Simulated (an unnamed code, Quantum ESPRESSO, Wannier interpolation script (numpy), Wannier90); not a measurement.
# GaFe3: Hall response at cheaper and tighter settings, part 2 of 3

Cheaper and tighter settings are run for GaFe3. Which results move, and what do they cost?

unnamed code; PBE, plane waves, spinors with spin–orbit coupling; Wannier interpolation.

So far. Step 5 (Self-consistent run, the unnamed code): The run ends ferromagnetic, in the typed pattern. Step 5 (Self-consistent run, the unnamed code): Against the run before, the free energy moves by -793 meV an atom.

### 6. The Wannier set

Level of this step: PBE plane-wave DFT on spinors with spin-orbit coupling, norm-conserving fully relativistic potentials; Wannier functions (unnamed code).

The Wannier step is made anew for this run.

Trial orbitals: Ga 4s, Ga 4p, Fe 4s, Fe 4p and Fe 3d (62 spinor functions). The windows are counted from the Fermi energy of the run before: outer to 47.2 eV above it, frozen to 3.0 eV.

input.yaml reads:

```yaml
crystal:
  lattice:
    - [0.0, 2.891594, 2.891594]
    - [2.891594, 0.0, 2.891594]
    - [2.891594, 2.891594, 0.0]
  atoms:
    - { symbol: Ga, position: [0.0, 0.0, 0.0] }
    - { symbol: Fe, position: [0.5, 0.5, 0.5], spin: 2.8, spin_axis: [0.0, 0.0, 1.0] }
    - { symbol: Fe, position: [0.75, 0.75, 0.75], spin: 2.8, spin_axis: [0.0, 0.0, 1.0] }
    - { symbol: Fe, position: [0.25, 0.25, 0.25], spin: 2.8, spin_axis: [0.0, 0.0, 1.0] }
kpoints:
  mp_grid: { grid: [6, 6, 6] }
scf:
  occupations: { method: fermi_dirac, width: 0.05 }
  n_extra_bands: 37
  max_iter: 120
  lower_state_search: "off"
hamiltonian:
  xc: pbe
  pseudopotentials: { kind: nc_fr }
magnetization:
  noncollinear: true
  spin_orbit: true
basis:
  ecutwfc: 980.0
checkpoint:
  read: ck
  post_process_only: true
output:
  wannier:
    kmesh: [4, 4, 4]
    projections:
      - { species: Ga, l: s, shell: 4 }
      - { species: Ga, l: p, shell: 4 }
      - { species: Fe, l: s, shell: 4 }
      - { species: Fe, l: p, shell: 4 }
      - { species: Fe, l: d, shell: 3 }
    seedname: w
    disentanglement:
      window: [7.17, 64.91]
      frozen_window: [7.17, 20.68]
      conv_tol: 1.0e-07
      mix: 1.0
    minimise: true
    stability_check: false
    conv_tol: 1.0e-05
    max_iter: 1500
    write_tb: true
    ahc: { kmesh: [16, 16, 16], sigma_tolerance_s_per_cm: 25.0 }
```

Started as:

```sh
$ dft run input.yaml --threads 8 --pin off --max-ram 24576MiB --backend cpu --events-out ev --progress --plain --runs-dir out
```

Numbers of over 12 decimals in the logs are rounded to 6 here.

The program printed:

```text
[...]
Fe: the file doesn't list 4p, so it is added from the neutral free atom
[...]
Crystal: 4 atoms, lattice volume = 48.355 Å³
Basis set: ecut = 980 eV, 3383 PW (Γ)
Bands: 98, of which v1, the nominal top of the filled ones, is band 61 counted from 1 (60 counted from 0)
Symmetry: 8 space group operations + 8 with time reversal
[...]
k-points: 30 of 216 (time reversal used)
[...]
k-point 0: bands = [... 57 lower, 16.6890, 16.6892, 18.7603, 18.7866, 18.8147, 19.3080, 19.3098, 19.4456, ... 33 higher]
  k-point 1: bands = [... 57 lower, 16.7641, 16.7744, 18.3026, 18.5222, 18.5325, 19.2975, 19.3067, 19.4047, ... 33 higher]
  k-point 2: bands = [... 57 lower, 16.7255, 16.7286, 17.8160, 18.0065, 18.0292, 18.0645, 19.1406, 19.1472, ... 33 higher]
  k-point 29: bands = [... 57 lower, 16.6516, 16.6760, 16.9714, 16.9727, 17.2955, 17.6106, 17.6474, 18.2591, ... 33 higher]
[...]
[key lines of the parts left out:]
Magnetization: |M| = 6.6084 μB,  M = (-0.0000, -0.0000, +6.6084) μB
Free energy (F): -12311.078859 eV
Fermi energy:    17.681673 eV
```

Wall time 4.1 min (8 threads of Arm Neoverse V1, shared host); peak memory 3.7 GiB; 31 min of CPU time.

This step gave:

```
gauge-invariant spread      : 37.03 Å²
total spread                : 45.85 Å²
line searches of the spread : 1271
subspace iterations         : 194
```

The run warns that some states missed the solver's threshold; the test on the path below shows whether that reached the model.

### 7. Interpolation on dense meshes

The script again builds its own model from the overlaps and sums it.

berry.in reads:

```
seed = w
model = projections
fermi_energy = 17.68167
temperature = 300
threads = 8
electrons = 27
moments = 0.000 0.000 -0.035  0.000 -0.000 2.383  0.000 0.000 2.098  0.000 -0.000 2.098
meshes = 28 28 28  64 64 64  96 96 96
reduce_mesh = true
outer_window = 7.17 64.78
frozen_window = 7.17 20.68
subspace_iterations = 15
spread_steps = 150
start = atomic
l_leaves_out = 6 7 8  # p shells of the metals
broadening = 0.2
plane = -0.0 -0.5 -0.5  0 1 0  0 0 1
plane_points = 61
node_window = 0.2
node_mesh = 10
tight_binding_limit = true
bands_file = bands.tsv
path = 0 0 0  0.5 0 0.5  0.625 0.25 0.625  0.375 0.375 0.75  0 0 0  0.5 0.5 0.5
check_window = 1.5
```

Started as:

```sh
$ python berry.py berry.in
```

The program printed:

```text
Wannier interpolation of Berry-phase quantities

 bands 176, functions 62, k-points 64 (4 4 4), neighbours 8
 states in the outer window: 118 to 141; frozen: 32 to 38
 subspace: Omega_I = 37.4270 A^2 after 15 iterations; least singular value of the projections 9.71e-02; spread descent 17 steps; share on the trial orbitals 0.9867
 total spread 61.8334 A^2
   n      centre (A)                     spread (A^2)
   1    0.0000    0.0000    0.0000     1.1244
   2    0.0000    0.0000    0.0000     1.1192
   3    0.0000    0.0000    0.0000     1.2361
   4    0.0000    0.0000    0.0000     1.2270
   5    0.0000    0.0000    0.0000     1.2359
   6    0.0000    0.0000    0.0000     1.2268
[...]
sums are averaged over 16 operations of the point group (8 with time reversal)
 Fermi level of the model for 27 electrons at 300 K: 17.6475 eV (-34 meV from the typed one)

 bands on the path within 1.5 eV of the Fermi level: miss against the run's own, r.m.s. 9.0 meV, largest 104 meV (2071 levels)
 model ready after 49 s

 anomalous Hall conductivity at the Fermi level (S/cm)
   mesh            T = 0: yz          zx          xy    |  T: yz          zx          xy       seconds   points summed
   28   28   28          0.0         0.0     -1344.2  |         0.0         0.0     -1127.3      35.9     21952
   64   64   64          0.0         0.0     -1402.4  |         0.0         0.0     -1200.1      36.4     22336
   96   96   96          0.0         0.0     -1457.7  |         0.0         0.0     -1122.6     109.0     68032
 mesh 28 28 28: spin Hall z:xy x:yz y:zx    -417.7      12.4      70.3; orbital    1892.8    1873.9    1806.5; Nernst   0.000   0.000   1.488
 mesh 64 64 64: spin Hall z:xy x:yz y:zx    -415.9      10.8      68.8; orbital    1896.4    1875.9    1809.1; Nernst   0.000   0.000   1.848
 mesh 96 96 96: spin Hall z:xy x:yz y:zx    -415.1       7.2      70.8; orbital    1894.2    1874.5    1807.6; Nernst   0.000   0.000   1.370
 without the off-diagonal position elements, mesh 64 64 64, at T:         0.0         0.0     -1197.9
 largest part removed by the averaging on the shifted mesh 28 28 28 (noise of model and mesh): ahc 37, shc 23, ohc 17

 at the Fermi level, T = 300 K: states below 27.000, density of states 4.549 /eV a cell
 anomalous Nernst conductivity yz zx xy (A/(m K)):     0.000     0.000     1.370
 plasma energies xx yy zz (eV):    4.920    4.920    4.900
 spin moment of the model (muB):    0.000    0.000    6.695
 orbital moment about the atoms (muB):   0.0000   0.0000   0.2379
 spin Hall conductivity ((hbar/e) S/cm); rows current, columns field
   x         0.0        0.0        0.0
             0.0        0.0        7.2
             0.0      -70.8        0.0
   y         0.0        0.0       -7.2
             0.0        0.0        0.0
            70.8        0.0        0.0
   z         0.0     -415.1        0.0
           415.1        0.0        0.0
             0.0        0.0        0.0
 orbital (atom-centred) Hall conductivity ((hbar/e) S/cm); rows current, columns field
   x         0.0        0.0        0.0
             0.0        0.0     1874.5
             0.0    -1807.6        0.0
   y         0.0        0.0    -1874.5
             0.0        0.0        0.0
          1807.6        0.0        0.0
   z         0.0     1894.2        0.0
         -1894.2        0.0        0.0
             0.0        0.0        0.0
[...]
curvature map on 61 x 61 points: largest |Omega| x y z (A^2)      249.8      330.9      290.0

 touching points of neighbouring bands within 0.2 eV: 40 found (27 s; the search isn't exhaustive)
    k (fractional)              lower band  E-EF (eV)  Chern number
  -0.3007  -0.2865   0.4128       26      -0.137 line or unresolved
   0.0113   0.3188   0.3301       26       0.101 line or unresolved
   0.3188   0.0113   0.3301       26       0.101 line or unresolved
  -0.2333  -0.4382   0.0000       27      -0.008 line or unresolved
  -0.4382  -0.2333   0.0000       27      -0.008 line or unresolved
   0.2333   0.2333  -0.2049       27      -0.008 line or unresolved
   0.3019   0.3101  -0.3880       27      -0.118 line or unresolved
  -0.3051   0.4117  -0.2832       26      -0.144 line or unresolved
   0.4117  -0.3051  -0.2832       26      -0.144 line or unresolved
   0.4096   0.0054   0.4150       29       0.007 line or unresolved
   0.0054   0.4096   0.4150       29       0.007 line or unresolved
  -0.0743   0.4044   0.3301       26      -0.089 line or unresolved
   0.4044  -0.0743   0.3301       26      -0.089 line or unresolved
   0.1241   0.4043  -0.4715       26      -0.165 line or unresolved
   0.4043   0.1241  -0.4715       26      -0.165 line or unresolved
   0.4856   0.0513  -0.4632       29      -0.056 line or unresolved
   0.0513   0.4856  -0.4632       29      -0.056 line or unresolved
   0.4124   0.4125   0.0000       29      -0.001 line or unresolved
   0.4352  -0.1622   0.0000       27      -0.043 line or unresolved
  -0.1622   0.4352   0.0000       27      -0.043 line or unresolved
  -0.3008  -0.3008   0.4143       26      -0.137 line or unresolved
  -0.3696   0.1338  -0.4027       28      -0.148 line or unresolved
   0.1338  -0.3696  -0.4027       28      -0.148 line or unresolved
   0.4087  -0.0902   0.3186       29       0.022 line or unresolved
  -0.0902   0.4087   0.3186       29       0.022 line or unresolved
   0.4430   0.3437  -0.0993       29      -0.094 line or unresolved
   0.3437   0.4430  -0.0993       29      -0.094 line or unresolved
  -0.4109   0.0361  -0.3748       29      -0.003 line or unresolved
   0.0361  -0.4109  -0.3748       29      -0.003 line or unresolved
   0.4361   0.0402   0.4307       29      -0.008 line or unresolved
   0.0402   0.4361   0.4307       29      -0.008 line or unresolved
   0.1718   0.4282   0.0000       26      -0.025 line or unresolved
   0.4282   0.1718   0.0000       26      -0.025 line or unresolved
  -0.4382  -0.4382  -0.2049       27      -0.008 line or unresolved
   0.1622  -0.4352   0.0000       27      -0.043 line or unresolved
  -0.4352   0.1622   0.0000       27      -0.043 line or unresolved
   0.2978   0.3145  -0.3877       27      -0.119 line or unresolved
   0.3650   0.0110   0.0000       26       0.114 line or unresolved
   0.0110   0.3650   0.0000       26       0.114 line or unresolved
  -0.1622  -0.1622   0.4025       27      -0.043 line or unresolved

 done after 300 s
```

It took 5 min on 8 threads; peak memory 1.2 GiB; 31 min of CPU time.

Counting electrons on the dense mesh moves the Fermi energy by -34 meV from the typed one; the mesh and smearing of the self-consistent run and the miss of the model all enter. All sums of the script use the moved value.

The model follows the run's bands within 1.5 eV of the Fermi energy to 9.0 meV r.m.s. and 104 meV at worst, inside the 50 and 400 meV that were set as limits.

On the meshes from coarse to fine the Hall conductivity along the spin axis at 300 K reads -1127, -1200 and -1123 S/cm. The last step changes it by about 7 %.

On the meshes from coarse to fine the spin Hall component z:xy at 300 K reads -418, -416 and -415 (hbar/e) S/cm. The last step changes it by under 1 %, so at the Fermi energy the sum has settled for this model.

### 8. Self-consistent run, the unnamed code

The chain is run anew with the cutoff, the self-consistent mesh, the Wannier mesh and the top of the frozen window raised together, so their effects aren't told apart.

Starting order: parallel moments, majority spin along (0.00, 0.00, 1.00).

input.yaml, the sections that differ from step 6:

```yaml
kpoints:
  mp_grid: { grid: [8, 8, 8] }
  band_path:
    path:
      - [0.0, 0.0, 0.0]
      - [0.5, 0.0, 0.5]
      - [0.625, 0.25, 0.625]
      - [0.375, 0.375, 0.75]
      - [0.0, 0.0, 0.0]
      - [0.5, 0.5, 0.5]
    npoints: 15
basis:
  ecutwfc: 1220.0
output:
  write_bands: true
  eigenvalues: true
checkpoint:
  write: ck
# crystal, scf, hamiltonian, magnetization: as in step 6
```

Started as:

```sh
$ dft run input.yaml --threads 8 --pin off --max-ram 24576MiB --backend cpu --events-out ev --progress --plain --runs-dir out
```

The program printed:

```text
[...]
Crystal: 4 atoms, lattice volume = 48.355 Å³
Basis set: ecut = 1220 eV, 4645 PW (Γ)
Bands: 98, of which v1, the nominal top of the filled ones, is band 61 counted from 1 (60 counted from 0)
Symmetry: 8 space group operations + 8 with time reversal
[...]
k-points: 59 of 512 (time reversal used)
[...]
k-point 0: bands = [... 57 lower, 16.6765, 16.6768, 18.7604, 18.7871, 18.8149, 19.2933, 19.2944, 19.4437, ... 33 higher]
  k-point 1: bands = [... 57 lower, 16.7448, 16.7558, 18.4693, 18.6194, 18.6368, 19.3011, 19.3075, 19.4113, ... 33 higher]
  k-point 2: bands = [... 57 lower, 16.7601, 16.7656, 18.0109, 18.2691, 18.2744, 19.0514, 19.2268, 19.2404, ... 33 higher]
  k-point 58: bands = [... 57 lower, 16.6469, 16.6736, 16.9684, 16.9698, 17.2927, 17.6045, 17.6416, 18.2544, ... 33 higher]
[key lines of the parts left out:]
SCF converged after 17 iterations
Magnetization: |M| = 6.6177 μB,  M = (-0.0000, +0.0000, +6.6177) μB
Free energy (F): -12311.605135 eV
Fermi energy:    17.669979 eV
```

Wall time 2.1 min (8 threads); peak memory 3.2 GiB.

Read from the output:

| Quantity | Value |
| --- | --- |
| Fermi energy | 17.67 eV |
| magnetization | 6.618 μB |

The run ends ferromagnetic, in the typed pattern.

Against the run before, the free energy moves by -132 meV an atom.

### 9. Wannier functions

The Wannier step is made anew for this run.

Trial orbitals: Ga 4s, Ga 4p, Fe 4s, Fe 4p and Fe 3d (62 spinor functions). The windows are counted from the Fermi energy of the run before: outer to 47.2 eV above it, frozen to 4.0 eV.

input.yaml, the sections that differ from step 8:

```yaml
kpoints:
  mp_grid: { grid: [8, 8, 8] }
checkpoint:
  read: ck
  post_process_only: true
output:
  wannier:
    kmesh: [5, 5, 5]
    projections:
      - { species: Ga, l: s, shell: 4 }
      - { species: Ga, l: p, shell: 4 }
      - { species: Fe, l: s, shell: 4 }
      - { species: Fe, l: p, shell: 4 }
      - { species: Fe, l: d, shell: 3 }
    seedname: w
    disentanglement: { window: [7.17, 64.9], frozen_window: [7.17, 21.67] }
# crystal, scf, hamiltonian, magnetization, basis: as in step 8
```

The program printed:

```text
[...]
Fe: the file doesn't list 4p, so it is added from the neutral free atom
[...]
Crystal: 4 atoms, lattice volume = 48.355 Å³
Basis set: ecut = 1220 eV, 4645 PW (Γ)
Bands: 98, of which v1, the nominal top of the filled ones, is band 61 counted from 1 (60 counted from 0)
Symmetry: 8 space group operations + 8 with time reversal
[...]
k-points: 59 of 512 (time reversal used)
[...]
--- Band table (eV; the first three rows and the last of 59) ---
  k-point 0: bands = [... 57 lower, 16.6765, 16.6768, 18.7604, 18.7871, 18.8149, 19.2933, 19.2944, 19.4437, ... 33 higher]
  k-point 1: bands = [... 57 lower, 16.7448, 16.7558, 18.4693, 18.6194, 18.6368, 19.3011, 19.3075, 19.4113, ... 33 higher]
  k-point 2: bands = [... 57 lower, 16.7601, 16.7656, 18.0109, 18.2691, 18.2744, 19.0514, 19.2268, 19.2404, ... 33 higher]
  k-point 58: bands = [... 57 lower, 16.6469, 16.6736, 16.9684, 16.9698, 17.2927, 17.6045, 17.6416, 18.2544, ... 33 higher]
[key lines of the parts left out:]
Magnetization: |M| = 6.6177 μB,  M = (+0.0000, -0.0000, +6.6177) μB
Free energy (F): -12311.605135 eV
Fermi energy:    17.669979 eV
```

Wall time 4.7 min (8 threads); peak memory 5.8 GiB.

The run warns that some states missed the solver's threshold; the test on the path below shows whether that reached the model.

The run wrote the overlaps, projections and energies for the next step.

(Continued in part 3 of 3.)

[Logs and program files are shortened in this print: banners, set-up blocks, solver, clock and traceback lines can be left out without a mark of their own.]

[Logs are printed without paths, hosts, clocks, repeated set-up lines and the standing remarks that a program may print on its own settings, such as how far it seeks lower states.]

[Hosts, paths, dates, database ids (printed as entryN), source tags and the programs' standing remarks are cut or masked in the printed files.]

[Where a cell is said to come from a database of computed structures, the database is the Materials Project.]

[Lattice constants of own cells that a recipe calls measured were typed without a cited source.]

[This study's Quantum ESPRESSO runs used version 7.5.]
